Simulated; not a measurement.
# HgS (Cinnabar): second-harmonic generation and kin

How strongly does HgS (Cinnabar) double the frequency of light?

Method: DFT, PBE, plane-wave PAW, default files, scalar-relativistic, independent-particle optical response without local fields.

### Step 1. The structure

The structure is trigonal, space group P3_221 (No. 154). Conventional cell: a = 4.145 Å, b = 4.145 Å, c = 9.496 Å, α = 90.00°, β = 90.00°, γ = 120.00°. Hg has 2 S at 2.37 Å nearest. Nearest to S lie 2 Hg at 2.37 Å. Farther neighbours and most contacts between anions are not listed.

Structure file:

```cif
data_structure
_symmetry_space_group_name_H-M 'P 1'
_symmetry_Int_Tables_number 1
_cell_length_a 4.1450
_cell_length_b 4.1450
_cell_length_c 9.4960
_cell_angle_alpha 90.000
_cell_angle_beta 90.000
_cell_angle_gamma 120.000
_cell_volume 141.29
loop_
_atom_site_label
_atom_site_type_symbol
_atom_site_fract_x
_atom_site_fract_y
_atom_site_fract_z
_atom_site_occupancy
Hg1 Hg 0.28020 0.28020 0.00000 1
Hg2 Hg 0.00000 0.71980 0.33333 1
Hg3 Hg 0.71980 0.00000 0.66667 1
S4 S 0.51110 0.51110 0.50000 1
S5 S 0.00000 0.48890 0.83333 1
S6 S 0.48890 0.00000 0.16667 1
```

### Step 2. Ground state and bands

First the ground state: is it a metal or has it a gap?

This step: DFT, PBE, plane-wave PAW, default files, scalar-relativistic, ground state.

The input, input.yaml:

```yaml
crystal:
  lattice:
    - [4.145, 0.0, 0.0]
    - [-2.0725, 3.5896752987, 0.0]
    - [0.0, 0.0, 9.496]
  atoms:
    - { symbol: Hg, position: [0.2802, 0.2802, 0.0] }
    - { symbol: Hg, position: [0.0, 0.7198, 0.3333333333] }
    - { symbol: Hg, position: [0.7198, 0.0, 0.6666666667] }
    - { symbol: S, position: [0.5111, 0.5111, 0.5] }
    - { symbol: S, position: [0.0, 0.4889, 0.8333333333] }
    - { symbol: S, position: [0.4889, 0.0, 0.1666666667] }
kpoints:
  mp_grid: { grid: [6, 6, 3] }
  band_path:
    path:
      - [[0.0, 0.0, 0.0], [0.5, 0.0, 0.0], [0.33333333, 0.33333333, 0.0], [0.0, 0.0, 0.0], [0.0, 0.0, 0.5], [0.5, 0.0, 0.5], [0.33333333, 0.33333333, 0.5], [0.0, 0.0, 0.5]]
      - [[0.5, 0.0, 0.5], [0.5, 0.0, 0.0]]
      - [[0.33333333, 0.33333333, 0.0], [0.33333333, 0.33333333, 0.5]]
    npoints: 6
scf:
  occupations: { method: fermi_dirac, width: 0.05 }
  n_extra_bands: 10
hamiltonian:
  xc: pbe
  pseudopotentials: { kind: paw }
output:
  forces: true
  stress: true
  populations: true
  write_bands: true
  write_density: true
  write_potential: true
  elf: true
  volumetric_format: npy
```

The run is started by

```bash
$ dft run input.yaml --threads 4 --pin off --max-ram 8192MiB --backend cpu --events-out ev --progress --plain --runs-dir out
```

Numbers of over 12 decimals in the logs are rounded to 6 here.

What it wrote:

```text
[...]
Crystal: 6 atoms, lattice volume = 141.293 Å³
Basis set: ecut = 420 eV, 2683 PW (Γ), exchange–correlation on 60×60×128 points (8 copies of the dense FFT grid, shifted against one another)
Bands: 49, of which v1, the nominal top of the filled ones, is band 39 counted from 1 (38 counted from 0)
[...]
Space group: P3221 (ITA 154), of the structure as read, at distance tolerance 5.2e-5 Å
k-points: 17 of 108 (time reversal used)
[...]
preconditioner: auto → Resta (q_TF=auto, 2.471 Å⁻¹)  ε∞=5.4  [insulator: Δε(μ)=1.414 eV  Ē_g=10.942 eV  σ=0.050 eV  W_gap=1.00  n_scr=36 (ndim 8)  ℏωp=23.0 eV  f_vac=0.026  D(μ)=0.00/eV (n_scr^D=0)  ε∞_Penn≈5.4]
[...]
SCF 1 converged in 6 iterations: F = -44147.272399 eV  dr2 = 1.71e-8
[...]
SCF converged after 6 iterations
Free energy (F): -44147.272399 eV
[...]
Fermi energy:    9.681073 eV
[...]
```

Elapsed: 4.2 s, on 4 threads of Intel Xeon Platinum 8488C (Sapphire Rapids), shared host; peak memory 0.73 GiB.

Numbers from this step:

* free energy: -44147.2724 eV
* Fermi energy: 9.681 eV
* gap by band count: 1.415 eV
* electrons: 78
* symmetry operations: 6
* pressure: 4.203 GPa
* volume: 141.3 Å³
* gap on the path: 1.414 eV
* least direct gap on the path: 1.448 eV

There is a gap, 1.41 eV on the path. The cell is left with a pressure of 4.2 GPa and forces up to 0.34 eV/Å, as it stands unrelaxed at this level.

### Step 3. Spectrum

With the density converged, the vertical transitions are summed over the zone.

This step: DFT, PBE, plane-wave PAW, default files, scalar-relativistic, independent-particle optical response without local fields.

input.yaml, the sections that differ from step 2:

```yaml
kpoints:
  mp_grid: { grid: [6, 6, 3] }
scf:
  occupations: { method: fixed }
output:
  optics:
    e_range: [0, 20]
    de: 0.05
    sigma: 0.1
    nscf_kmesh: { grid: [6, 6, 3] }
    bands: { spectra_wanted_up_to: 20 }
# crystal, hamiltonian: as in step 2
```

What it wrote:

```text
[...]
Crystal: 6 atoms, lattice volume = 141.293 Å³
Basis set: ecut = 420 eV, 2683 PW (Γ)
Bands: 47, of which v1, the nominal top of the filled ones, is band 39 counted from 1 (38 counted from 0)
Symmetry: 6 space group operations
[...]
k-points: 17 of 108 (time reversal used)
[...]
SCF iter   1: F=—  HF=-44147.271419 eV  |F-HF|=—  |Δ(HF+E_count)|=         —  Δρ=1.48e-3  dr2=2.12e-3  ethr=1.77e-3  ⟨swp⟩=5.2  Hψ=2816  notcnv=0  defer=98
[...]
SCF iter   9: F=-44147.272436 eV  HF=-44147.272436 eV  |F-HF|=1.46e-11  |Δ(HF+E_count)|=  1.46e-11  Δρ=2.67e-8  dr2=8.48e-13  ethr=1.00e-12  ⟨swp⟩=9.7  Hψ=2946  notcnv=0
SCF 1 converged in 9 iterations: F = -44147.272436 eV  dr2 = 8.48e-13
[...]
NSCF: frozen V_eff on 17 k-points
[...]
output.optics: what the bands over the 105 summed would add to eps1, eps2 and the energy-loss function is held between a lower and an upper bound (7 Lanczos steps). eps1, eps2 and their loss function (loss_summed_bands) are given on every row as the summed bands alone make them. Along an axis, on a row where the two bounds hold the loss function to about 1 % of the greater of itself and 0.5 % of |1/eps|, its cell (loss_completed) is given, with the completed eps1 and eps2 that it is formed of (a cell that is left empty reads nan in the table and null in the record). The two bounds hold it so along every axis on all 401 rows up to 20.000 eV. [rest of the remark cut]
SCF converged after 9 iterations
Free energy (F): -44147.272436 eV
[...]
Internal energy: -44147.272436 eV  (E = F + TS)
E sigma→0 (E₀):  -44147.272436 eV
Fermi energy:    8.928011 eV
[...]
--- Band table (eV; the first three rows and the last of 17) ---
  k-point 0: bands = [... 35 lower, 7.5240, 8.5759, 8.8955, 8.8955, 10.3435, 12.2858, 12.2858, 13.8294, ... 4 higher]
  k-point 1: bands = [... 35 lower, 7.6563, 8.7956, 8.8335, 8.9280, 10.7953, 11.7515, 12.0100, 13.7336, ... 4 higher]
  k-point 2: bands = [... 35 lower, 7.8140, 8.1457, 8.5320, 8.7842, 10.8527, 12.4504, 12.7853, 13.1969, ... 4 higher]
  k-point 16: bands = [... 35 lower, 6.7839, 7.1675, 7.2421, 8.3703, 11.6067, 11.9525, 12.3288, 13.9694, ... 4 higher]
```

Wall time 1.8 min (4 threads); peak memory 1.5 GiB.

Read-outs, printed or worked out from the files:

```
electronic dielectric constant ε∞, mean over x, y and z (by symmetry where fewer were run)                                                          : 9.205
absorption onset, first axis (α over 10⁴ cm⁻¹, or the direct gap if that lies higher)                                                               : 1.803 eV
main peak of Im epsilon, first axis                                                                                                                 : 3.968 eV
photocurrent from vertical transitions in a film 500 nm thick on a perfect mirror (two passes), AM1.5G, no front reflection, all carriers collected : 20.91 mA/cm²
least direct gap on the mesh                                                                                                                        : 1.448 eV
bands summed                                                                                                                                        : 105
spectra valid up to                                                                                                                                 : 29.35 eV
program's estimate of the k-sum error in Im epsilon                                                                                                 : 0.07 %
electrons in the f-sum                                                                                                                              : 47.45
```

The Im ε has structure finer than the step of the table below, so its rows give means over 1 eV, whole bins alone (the curve runs from 0 to 20 eV). Peaks (eV: height): E ∥ x or y 4.0: 17.3, 5.8: 9.16; E ∥ z 3.5: 18.6, 4.8: 15.3.

Table of Im ε by photon energy; means over each step:

| photon energy (eV) | E ∥ x or y | E ∥ z |
| --- | --- | --- |
| 1 | 0.00492 | 0.00294 |
| 2 | 0.466 | 0.795 |
| 3 | 7.84 | 13.6 |
| 4 | 13.7 | 14.8 |
| 5 | 8.08 | 10.7 |
| 6 | 7.65 | 5.83 |
| 7 | 4.29 | 3.83 |
| 8 | 3.31 | 3.49 |
| 9 | 3.05 | 3.20 |
| 10 | 2.57 | 2.44 |
| 11 | 2.06 | 1.93 |
| 12 | 1.80 | 1.69 |
| 13 | 1.57 | 1.33 |
| 14 | 1.07 | 0.790 |
| 15 | 1.11 | 0.863 |
| 16 | 0.961 | 1.02 |
| 17 | 0.884 | 0.923 |
| 18 | 0.769 | 0.802 |
| 19 | 0.802 | 0.800 |

### Step 4. Second-order susceptibility

The static χ(2) follows from first-order wave functions by the 2n+1 theorem, local fields included.

This step: DFT, PBE, plane-wave PAW, default files, scalar-relativistic, static second-order response by perturbation theory.

Edit input.yaml of step 3 so:

```diff
@@ -19,8 +19,3 @@
   pseudopotentials: { kind: paw }
-output:
-  optics:
-    e_range: [0, 20]
-    de: 0.05
-    sigma: 0.1
-    nscf_kmesh: { grid: [6, 6, 3] }
-    bands: { spectra_wanted_up_to: 20 }
+dielectric:
+  raman: true
```

What it wrote:

```text
[...]
Crystal: 6 atoms, lattice volume = 141.293 Å³
Basis set: ecut = 420 eV, 2683 PW (Γ), exchange–correlation on 60×60×144 points (8 copies of the dense FFT grid, shifted against one another)
Bands: 47, of which v1, the nominal top of the filled ones, is band 39 counted from 1 (38 counted from 0)
[...]
k-points: 56 of 108 (irreducible under 1 space group operation, time reversal used)
[...]
SCF 1 converged in 8 iterations: F = -44147.272399 eV  dr2 = 3.02e-11
[...]
DFPT response loops at Γ: preconditioner auto → Resta (q_TF=auto, 2.471 Å⁻¹)  ε∞=6.5 (no band partly filled); β = 1.00, the filter's whole step (`scf.mixing.beta` (0.50) is not read by the response loops at its default; to damp them type it under 1.00, their step now; it binds the ground state too); Broyden in place of MSR1
[...]
Bands: 40, of which v1, the nominal top of the filled ones, is band 39 counted from 1 (38 counted from 0)
k-points: 234
[...]
SCF 1 converged in 7 iterations: F = -44147.160009 eV  dr2 = 8.60e-12
[...]
SCF converged after 8 iterations
Free energy (F): -44147.272399 eV
[...]
Fermi energy:    8.928013 eV
[...]
ε∞ (high-frequency dielectric tensor):
[...]
solved inside a basis spanned on kpoints, on 12×12×6 k-points transformed towards the longest dipole: ε∞ is read to err by 2.9e-2, Z* by 2.4e-2 e (field_mesh: kpoints solves on kpoints); Z* is corrected for what the basis lacks
[...]
```

The job ended after 22 min (4 threads; peak memory 4.8 GiB; 81 min of CPU time).

Read-outs, printed or worked out from the files:

* largest chi(2) component at low energy: 52.28 pm/V

Static second-order susceptibility; symmetry ties some of these components together. Chi2, by row:

| component | χ(2) (pm/V) | d (pm/V) |
| --- | --- | --- |
| xxx | 52.28 | 26.14 |
| xyy | -52.28 | -26.14 |

### Step 5. Outcome

| Quantity | Value |
| --- | --- |
| gap on the path | 1.41 eV |
| least direct gap on the path | 1.45 eV |
| electronic dielectric constant ε∞, mean over x, y and z (by symmetry where fewer were run) (independent particles) | 9.21 |
| absorption onset, first axis (α over 10⁴ cm⁻¹, or the direct gap if that lies higher) | 1.80 eV |
| main peak of Im epsilon, first axis | 3.97 eV |
| photocurrent from vertical transitions in a film 500 nm thick on a perfect mirror (two passes), AM1.5G, no front reflection, all carriers collected | 20.9 mA/cm² |
| largest chi(2) component at low energy (second-order susceptibility) | 52.3 pm/V |

In words: The largest component at low energy is 52.3 pm/V. In the base spectrum excitons and phonon-assisted transitions are missing, and so are local fields; PBE gaps are as a rule too small, which pulls the onset down and ε∞ up, while the missing spin-orbit coupling works the other way with such heavy atoms. In the base run ε includes the program's bounded estimate of what the bands above those summed add. Spin-orbit coupling is left out although heavy atoms are present. Besides steps told in other documents, this task had 1 step that ran out of time; those not told in a step above aren't shown.

[Logs are printed without paths, hosts, clocks, repeated set-up lines and the standing remarks that a program may print on its own settings, such as how far it seeks lower states.]

[Hosts, paths, dates, database ids (printed as entryN), source tags and the programs' standing remarks are cut or masked in the printed files.]
